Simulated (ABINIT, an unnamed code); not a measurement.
# Al3BC (P6_3/mmc): one start, several treatments of the self-energy

Wanted: the gap of Al3BC (P6_3/mmc) under several approximations, with cost.

Main program and level: ABINIT 10.8.3; PBEsol and many-body steps on it, plane waves.

## Step 1: Set-up

The structure is hexagonal, space group P6_3/mmc (No. 194). Conventional cell: a = 3.481 Å, b = 3.481 Å, c = 11.468 Å, α = 90.00°, β = 90.00°, γ = 120.00°. Nearest to Al lie 1 C at 2.00 Å and 3 B at 2.19 Å. Nearest to Al lie 3 C at 2.01 Å. B has 6 Al at 2.19 Å nearest. C has 5 Al at 2.00 to 2.01 Å nearest. Farther neighbours are not listed.

The cell and positions are those that the Materials Project relaxed with its own functionals (PBE, PBE+U or r2SCAN), kept fixed.

## Step 2: Empty states on the mesh, 3×3×1 mesh, 231 bands

This step: ABINIT 10.8.3; DFT, PBEsol, plane waves, norm-conserving pseudopotentials.

The sums over transitions need many empty states on a uniform mesh; this step solves for them.

run.abi reads:

```
acell 3*1.0 Angstrom
rprim 
  3.481176662135 0.000000000017 0.000000000000
  -1.740588331082 3.014787424462 0.000000000000
  0.000000000000 0.000000000000 11.468372060000
ntypat 3
znucl 13 5 6
natom 10
typat 1 1 1 1 1 1 2 2 3 3
xred 
  0.666666666667 0.333333333333 0.924244960000
  0.333333333333 0.666666666667 0.075755040000
  0.333333333333 0.666666666667 0.424244960000
  0.666666666667 0.333333333333 0.575755040000
  0.000000000000 0.000000000000 0.750000000000
  0.000000000000 0.000000000000 0.250000000000
  0.000000000000 0.000000000000 0.000000000000
  0.000000000000 0.000000000000 0.500000000000
  0.333333333333 0.666666666667 0.250000000000
  0.666666666667 0.333333333333 0.750000000000
pp_dirpath "pseudos"
pseudos "Al.upf, B.upf, C.upf"
ecut 37
ngkpt 3 3 1
nshiftk 1
shiftk 0 0 0
kptopt 1
chksymbreak 0
iscf -2
irdden 1
istwfk *1
nband 231
nbdbuf 20
tolwfr 1e-09
nstep 60
prtvol 0
indata_prefix "in"
outdata_prefix "out"
tmpdata_prefix "tmp"
```

On the command line:

```bash
> OMP_NUM_THREADS=1 mpirun -n 4 abinit run.abi > log
```

Numbers of over 12 decimals in the logs are rounded to 6 here.

Log:

```text
.Version 10.8.3 of ABINIT. v10.8.2 released Aug 2026.

 Symmetries : space group P6_3/m m c (#194); Bravais hP (primitive hexag.)
[... echo of the input left out ...]
== DATASET  1 ==================================================================
-   mpi_nproc: 4, omp_nthreads: 1 (-1 if OMP is not activated)
-    --> not optimal distribution: autoparal keyword recommended in input file <--

--- !DatasetInfo
iteration_state: {dtset: 1, }
dimensions: {natom: 10, nkpt: 3, mband: 231, nsppol: 1, nspinor: 1, nspden: 1, mpw: 8811, }
cutoff_energies: {ecut:  37.0, pawecutdg:  -1.0, }
[...]
2.62957    2.63469    2.65978    2.65978    2.66666    2.67212    2.68530    2.68530
   2.77483    2.79407    2.82412    2.82413    2.82808    2.83812    2.85269    2.85271
   2.85340    2.85342    2.92239    2.92251    2.92286    2.93537    2.94214
 prteigrs : prtvol=0 or 1, do not print more k-points.

== END DATASET(S) ==============================================================
================================================================================

 -outvars: echo values of variables after computation  --------
            nband         231
             nkpt           3
          spgroup         194
 [... the other variables as echoed above ...]

 Calculation completed.
```

The job ended after 2 min (4 MPI ranks of Arm Neoverse V1, shared host; peak memory 0.5 GiB).

This step gave:

* gap: 1.055 eV
* k of the valence top: 0, 0, 0
* k of the conduction bottom: 0.3333, 0, 0
* least direct gap: 1.610 eV
* k points computed: 3
* lowest point of the top converged band, above the valence top: 64.3884 eV

On this mesh the gap is 1.055 eV.

The density comes from a self-consistent run that is not shown.

## Step 3: Screening, 3×3×1 mesh, 95 bands, screening to 114.3 eV

The RPA dielectric matrix is built and inverted for each q.

This step: RPA screening on PBEsol, plane waves, norm-conserving pseudopotentials.

run.abi: that of step 2 with these lines changed.

```diff
@@ -28,10 +28,11 @@
 chksymbreak 0
-iscf -2
-irdden 1
 istwfk *1
-nband 231
-nbdbuf 20
-tolwfr 1e-09
-nstep 60
-prtvol 0
+occopt 1
+irdwfk 1
+optdriver 3
+nband 95
+ecuteps 4.2
+inclvkb 2
+awtr 1
+symchi 1
 indata_prefix "in"
```

Log:

```text
.Version 10.8.3 of ABINIT. v10.8.2 released Aug 2026.

 Symmetries : space group P6_3/m m c (#194); Bravais hP (primitive hexag.)
[... echo of the input left out ...]
== DATASET  1 ==================================================================
-   mpi_nproc: 4, omp_nthreads: 1 (-1 if OMP is not activated)

--- !DatasetInfo
iteration_state: {dtset: 1, }
dimensions: {natom: 10, nkpt: 3, mband: 95, nsppol: 1, nspinor: 1, nspden: 1, mpw: 8811, }
cutoff_energies: {ecut:  37.0, pawecutdg:  -1.0, }
electrons: {nelect:   3.20000000E+01, charge:   0.00000000E+00, occopt:   1.00000000E+00, tsmear:   1.00000000E-02, }

 SCREENING: Calculation of the susceptibility and dielectric matrices

 Based on a program developped by R.W. Godby, V. Olevano, G. Onida, and L. Reining.
 Incorporated in ABINIT by V. Olevano, G.-M. Rignanese, and M. Torrent.
.Using double precision arithmetic ; gwpc =  8

[... cell and pseudopotentials left out ...]
--------------------------------------------------------------------------------

 ==== K-mesh for the wavefunctions ====
 Number of points in the irreducible wedge :     3
[... list of points left out ...]
 Together with 24 symmetry operations and time-reversal symmetry
 yields     9 points in the full Brillouin Zone.

 ==== Q-mesh for the screening function ====
 Number of points in the irreducible wedge :     3
[... list of points left out ...]
 Together with 24 symmetry operations and time-reversal symmetry
 yields     9 points in the full Brillouin Zone.

 setmesh: FFT mesh size selected  =    24x   24x   80
          total number of points  =        46080

 vcoul_init : cutoff-mode = AUXILIARY_FUNCTION
 q-points for optical limit:   1
     1)      0.000010    0.000020    0.000030

- screening: taking advantage of time-reversal symmetry
- Maximum band index for partially occupied states nbvw = 16
- Remaining bands to be divided among processors   nbcw = 79
- Number of bands treated by each node ~19

 Number of electrons calculated from density =   32.0000; Expected =   32.0000
 average of density, n =  0.039398
 r_s =    1.8231
 omega_plasma =   19.1465 [eV]

 calculating chi0 at frequencies [eV] :
  1    0.000000E+00    0.000000E+00
  2    0.000000E+00    1.914653E+01

--------------------------------------------------------------------------------
  q-point number  1        q = ( 0.000000, 0.000000, 0.000000) [r.l.u.]
--------------------------------------------------------------------------------
[... chi0 elements left out ...]
 For q-point:  0.000010 0.000020 0.000030
  dielectric constant =  17.8936
  dielectric constant without local fields =  19.8022

  Average fulfillment of the sum rule on Im[epsilon] for q-point    1 :     73.79  [%]
[... wings left out ...]
  q-point number  2        q = ( 0.333333, 0.000000, 0.000000) [r.l.u.]
--------------------------------------------------------------------------------
[... chi0 elements left out ...]
  Average fulfillment of the sum rule on Im[epsilon] for q-point    2 :     71.26  [%]

 [... 1 further q-points ...]
```

Run time: 19 s. Hardware: 4 MPI ranks; peak memory 1 GiB.

Numbers from this step:

```
ε∞ with local fields, on this mesh, along the program's q direction : 17.89
the same without local fields                                       : 19.80
plasma frequency                                                    : 19.15 eV
plane waves in the screening matrix                                 : 301
```

Local fields lower ε∞ by 10 %. On a Γ-centred mesh this coarse the value itself is usually too large, while a short band sum pulls it down.

## Step 4: G0W0, Godby-Needs plasmon pole

The self-energy is evaluated for the states that the input lists, and the levels follow from it, in one-shot runs by the linearised quasiparticle equation.

This step: G0W0 on PBEsol, plane waves, norm-conserving pseudopotentials.

run.abi: that of step 3 with these lines changed.

```diff
@@ -31,8 +31,17 @@
 irdwfk 1
-optdriver 3
+optdriver 4
 nband 95
+gwcalctyp 0
+ecutsigx 37
+symsigma 1
+nkptgw 2
+kptgw 
+  0.0000000000 0.0000000000 0.0000000000
+  0.3333333333 0.0000000000 0.0000000000
+bdgw 
+  15 18
+  15 18
 ecuteps 4.2
-inclvkb 2
-awtr 1
-symchi 1
+irdscr 1
+ppmodel 1
 indata_prefix "in"
```

Log:

```text
.Version 10.8.3 of ABINIT. v10.8.2 released Aug 2026.

 Symmetries : space group P6_3/m m c (#194); Bravais hP (primitive hexag.)
[... echo of the input left out ...]
== DATASET  1 ==================================================================
-   mpi_nproc: 4, omp_nthreads: 1 (-1 if OMP is not activated)

--- !DatasetInfo
iteration_state: {dtset: 1, }
dimensions: {natom: 10, nkpt: 3, mband: 95, nsppol: 1, nspinor: 1, nspden: 1, mpw: 8811, }
cutoff_energies: {ecut:  37.0, pawecutdg:  -1.0, }
electrons: {nelect:   3.20000000E+01, charge:   0.00000000E+00, occopt:   1.00000000E+00, tsmear:   1.00000000E-02, }

 SIGMA: Calculation of the GW corrections

 Based on a program developped by R.W. Godby, V. Olevano, G. Onida, and L. Reining.
 Incorporated in ABINIT by V. Olevano, G.-M. Rignanese, and M. Torrent.
.Using double precision arithmetic ; gwpc =  8

[... cell and pseudopotentials left out ...]
--------------------------------------------------------------------------------

 ==== K-mesh for the wavefunctions ====
 Number of points in the irreducible wedge :     3
[... list of points left out ...]
 Together with 24 symmetry operations and time-reversal symmetry
 yields     9 points in the full Brillouin Zone.

 ==== Q-mesh for screening function ====
 Number of points in the irreducible wedge :     3
[... list of points left out ...]
 Together with 24 symmetry operations and time-reversal symmetry
 yields     9 points in the full Brillouin Zone.

 vcoul_init : cutoff-mode = AUXILIARY_FUNCTION
 q-points for optical limit:   1
     1)      0.000010    0.000020    0.000030
 setmesh: FFT mesh size selected  =    32x   32x  120
          total number of points  =       122880

 Number of electrons calculated from density =   32.0000; Expected =   32.0000
 average of density, n =  0.039398
 r_s =    1.8231
 omega_plasma =   19.1465 [eV]

 === KS Band Gaps ===
  >>>> For spin  1
   Minimum direct gap =   1.6099 [eV], located at k-point      :   0.0000  0.0000  0.0000
   Fundamental gap    =   1.0547 [eV], Top of valence bands at :   0.0000  0.0000  0.0000
                                       Bottom of conduction at :   0.3333  0.0000  0.0000
 SIGMA fundamental parameters:
 PLASMON POLE MODEL  1
 number of plane-waves for SigmaX                 8657
 number of plane-waves for SigmaC and W            301
 number of plane-waves for wavefunctions          8657
 number of bands                                    95
 number of independent spin polarizations            1
 number of spinorial components                      1
 number of k-points in IBZ                           3
 number of q-points in IBZ                           3
 number of symmetry operations                      24
 number of k-points in BZ                            9
 number of q-points in BZ                            9
 number of frequencies for dSigma/dE                 9
 frequency step for dSigma/dE [eV]                0.25
 number of omega for Sigma on real axis              0
 max omega for Sigma on real axis  [eV]           0.00
 zcut for avoiding poles [eV]                     0.10

 EPSILON^-1 parameters (SCR file):
 dimension of the eps^-1 matrix on file            301
 dimension of the eps^-1 matrix used               301
 number of plane-waves for wavefunctions          8657
 number of bands                                    95
 number of q-points in IBZ                           3
 number of frequencies                               2
 number of real frequencies                          1
 number of imag frequencies                          1

 matrix elements of self-energy operator (all in [eV])

 Perturbative Calculation

--- !SelfEnergy_ee
iteration_state: {dtset: 1, }
kpoint     : [   0.000,    0.000,    0.000, ]
spin       : 1
KS_gap     :    1.610
QP_gap     :    2.023
Delta_QP_KS:    0.414
data: !SigmaeeData |
     Band     E0 <VxcDFT>   SigX SigC(E0)      Z dSigC/dE  Sig(E)    E-E0       E
       15   7.988 -12.145 -14.221   2.242   0.775  -0.290 -12.016   0.128   8.116
       16   7.988 -12.145 -14.221   2.242   0.775  -0.290 -12.016   0.128   8.116
       17   9.598 -11.093  -6.567  -3.837   0.786  -0.272 -10.551   0.542  10.139
       18  11.460 -10.660  -5.447  -4.450   0.787  -0.271 -10.060   0.600  12.060

--- !SelfEnergy_ee
iteration_state: {dtset: 1, }
kpoint     : [   0.333,    0.000,    0.000, ]
spin       : 1
KS_gap     :    2.266
QP_gap     :    2.701
Delta_QP_KS:    0.434
data: !SigmaeeData |
     Band     E0 <VxcDFT>   SigX SigC(E0)      Z dSigC/dE  Sig(E)    E-E0       E
       15   6.252 -11.848 -13.935   2.202   0.775  -0.290 -11.759   0.089   6.341
       16   6.776 -12.244 -14.848   2.648   0.770  -0.298 -12.210   0.034   6.811
       17   9.042  -9.659  -5.304  -3.766   0.796  -0.256  -9.190   0.469   9.511
       18   9.511  -9.906  -5.623  -3.687   0.794  -0.259  -9.432   0.473   9.985

== END DATASET(S) ==============================================================
================================================================================

 -outvars: echo values of variables after computation  --------
           etotal      0.0000000000E+00
            nband          95
             nkpt           3
          spgroup         194
 [... the other variables as echoed above ...]

 Calculation completed.
```

Elapsed: 9.6 s, on 4 MPI ranks; peak memory 0.75 GiB.

This step gave:

| Property | Result |
| --- | --- |
| G0W0 gap on the points computed | 1.395 eV |
| starting gap on the mesh | 1.055 eV |
| k of the valence top | 0, 0, 0 |
| k of the conduction bottom | 0.3333, 0, 0 |
| Z at the valence top | 0.775 |
| Z at the conduction bottom | 0.796 |
| least direct G0W0 gap on the computed points | 2.023 eV |

The gap on the mesh goes from 1.05 eV to 1.39 eV, a correction of +0.34 eV.

## Step 5: G0W0, von der Linden-Horsch plasmon pole

run.abi: that of step 4 with these lines changed.

```diff
@@ -45,3 +45,3 @@
 irdscr 1
-ppmodel 1
+ppmodel 3
 indata_prefix "in"
```

Log:

```text
.Version 10.8.3 of ABINIT. v10.8.2 released Aug 2026.

 Symmetries : space group P6_3/m m c (#194); Bravais hP (primitive hexag.)
[... echo of the input left out ...]
== DATASET  1 ==================================================================
-   mpi_nproc: 4, omp_nthreads: 1 (-1 if OMP is not activated)

--- !DatasetInfo
iteration_state: {dtset: 1, }
dimensions: {natom: 10, nkpt: 3, mband: 95, nsppol: 1, nspinor: 1, nspden: 1, mpw: 8811, }
cutoff_energies: {ecut:  37.0, pawecutdg:  -1.0, }
electrons: {nelect:   3.20000000E+01, charge:   0.00000000E+00, occopt:   1.00000000E+00, tsmear:   1.00000000E-02, }

 SIGMA: Calculation of the GW corrections

 Based on a program developped by R.W. Godby, V. Olevano, G. Onida, and L. Reining.
 Incorporated in ABINIT by V. Olevano, G.-M. Rignanese, and M. Torrent.
.Using double precision arithmetic ; gwpc =  8

[... cell and pseudopotentials left out ...]
--------------------------------------------------------------------------------

 ==== K-mesh for the wavefunctions ====
 Number of points in the irreducible wedge :     3
[... list of points left out ...]
 Together with 24 symmetry operations and time-reversal symmetry
 yields     9 points in the full Brillouin Zone.

 ==== Q-mesh for screening function ====
 Number of points in the irreducible wedge :     3
[... list of points left out ...]
 Together with 24 symmetry operations and time-reversal symmetry
 yields     9 points in the full Brillouin Zone.

 vcoul_init : cutoff-mode = AUXILIARY_FUNCTION
 q-points for optical limit:   1
     1)      0.000010    0.000020    0.000030
 setmesh: FFT mesh size selected  =    32x   32x  120
          total number of points  =       122880

 Number of electrons calculated from density =   32.0000; Expected =   32.0000
[...]
number of omega for Sigma on real axis              0
 max omega for Sigma on real axis  [eV]           0.00
 zcut for avoiding poles [eV]                     0.10

 EPSILON^-1 parameters (SCR file):
 dimension of the eps^-1 matrix on file            301
 dimension of the eps^-1 matrix used               301
 number of plane-waves for wavefunctions          8657
 number of bands                                    95
 number of q-points in IBZ                           3
 number of frequencies                               2
 number of real frequencies                          1
 number of imag frequencies                          1

 matrix elements of self-energy operator (all in [eV])

 Perturbative Calculation

--- !SelfEnergy_ee
iteration_state: {dtset: 1, }
kpoint     : [   0.000,    0.000,    0.000, ]
spin       : 1
KS_gap     :    1.610
QP_gap     :    2.025
Delta_QP_KS:    0.415
data: !SigmaeeData |
     Band     E0 <VxcDFT>   SigX SigC(E0)      Z dSigC/dE  Sig(E)    E-E0       E
       15   7.988 -12.145 -14.221   2.076   0.796  -0.256 -12.145  -0.001   7.987
       16   7.988 -12.145 -14.221   2.076   0.796  -0.256 -12.145  -0.001   7.987
       17   9.598 -11.093  -6.567  -4.013   0.807  -0.240 -10.679   0.414  10.012
[...]
--- !SelfEnergy_ee
iteration_state: {dtset: 1, }
kpoint     : [   0.333,    0.000,    0.000, ]
spin       : 1
KS_gap     :    2.266
QP_gap     :    2.674
Delta_QP_KS:    0.408
data: !SigmaeeData |
     Band     E0 <VxcDFT>   SigX SigC(E0)      Z dSigC/dE  Sig(E)    E-E0       E
[...]
17   9.042  -9.659  -5.304  -3.993   0.816  -0.226  -9.364   0.295   9.337
       18   9.511  -9.906  -5.623  -3.891   0.814  -0.229  -9.586   0.319   9.831

== END DATASET(S) ==============================================================
================================================================================

 -outvars: echo values of variables after computation  --------
           etotal      0.0000000000E+00
            nband          95
             nkpt           3
          spgroup         194
 [... the other variables as echoed above ...]

 Calculation completed.
```

It took 7.7 s on 4 MPI ranks; peak memory 0.73 GiB; 30 s of CPU time.

Numbers from this step:

```yaml
g0w0_gap_on_the_points_computed: 1.350 eV
starting_gap_on_the_mesh: 1.055 eV
k_of_the_valence_top: 0, 0, 0
k_of_the_conduction_bottom: 0.3333, 0, 0
z_at_the_valence_top: 0.796
z_at_the_conduction_bottom: 0.816
least_direct_g0w0_gap_on_the_computed_points: 2.025 eV
```

Against G0W0 in ABINIT (3×3×1 mesh, 95 bands, screening to 114.3 eV, Godby-Needs plasmon pole), the gap moves by −0.045 eV.

## Step 6: G0W0, Engel-Farid plasmon pole

run.abi: that of step 5 with these lines changed.

```diff
@@ -45,3 +45,3 @@
 irdscr 1
-ppmodel 3
+ppmodel 4
 indata_prefix "in"
```

Log:

```text
.Version 10.8.3 of ABINIT. v10.8.2 released Aug 2026.

 Symmetries : space group P6_3/m m c (#194); Bravais hP (primitive hexag.)
[... echo of the input left out ...]
== DATASET  1 ==================================================================
-   mpi_nproc: 4, omp_nthreads: 1 (-1 if OMP is not activated)

--- !DatasetInfo
iteration_state: {dtset: 1, }
dimensions: {natom: 10, nkpt: 3, mband: 95, nsppol: 1, nspinor: 1, nspden: 1, mpw: 8811, }
cutoff_energies: {ecut:  37.0, pawecutdg:  -1.0, }
[...]
Band     E0 <VxcDFT>   SigX SigC(E0)      Z dSigC/dE  Sig(E)    E-E0       E
[...]
17   9.042  -9.659  -5.304  -3.904   0.802  -0.247  -9.297   0.361   9.404
       18   9.511  -9.906  -5.623  -3.814   0.800  -0.250  -9.530   0.375   9.887

== END DATASET(S) ==============================================================
================================================================================

 -outvars: echo values of variables after computation  --------
           etotal      0.0000000000E+00
            nband          95
             nkpt           3
          spgroup         194
 [... the other variables as echoed above ...]

 Calculation completed.
```

Wall time 7.7 s (4 MPI ranks); peak memory 0.74 GiB.

This step gave:

```yaml
g0w0_gap_on_the_points_computed: 1.400 eV
starting_gap_on_the_mesh: 1.055 eV
k_of_the_valence_top: 0, 0, 0
k_of_the_conduction_bottom: 0.3333, 0, 0
least_direct_g0w0_gap_on_the_computed_points: 2.041 eV
```

Against G0W0 in ABINIT (3×3×1 mesh, 95 bands, screening to 114.3 eV, Godby-Needs plasmon pole), the gap moves by +0.005 eV.

(Continued in part 2 of 2.)

[Paths, hosts, dates, memory and timing lines, banners, echoed tables and standing remarks are left out of the program output.]

[Logs are printed without paths, hosts, clocks, repeated set-up lines and the standing remarks that a program may print on its own settings, such as how far it seeks lower states.]

[Runs of the session that timed out or met a known fault of the program may be left out.]

[Hosts, paths, dates, database ids (printed as entryN), source tags and the programs' standing remarks are cut or masked in the printed files.]

[G0W0 gaps are taken among the corrected bands and points alone; a level outside them can change the order at an edge.]

[Where the unnamed code stands beside ABINIT at settings called matched, ABINIT's density can come from a denser mesh and the files from another edition; pairs whose starting gaps differed by over 0.03 eV were left out, so agreement reads better than it is.]
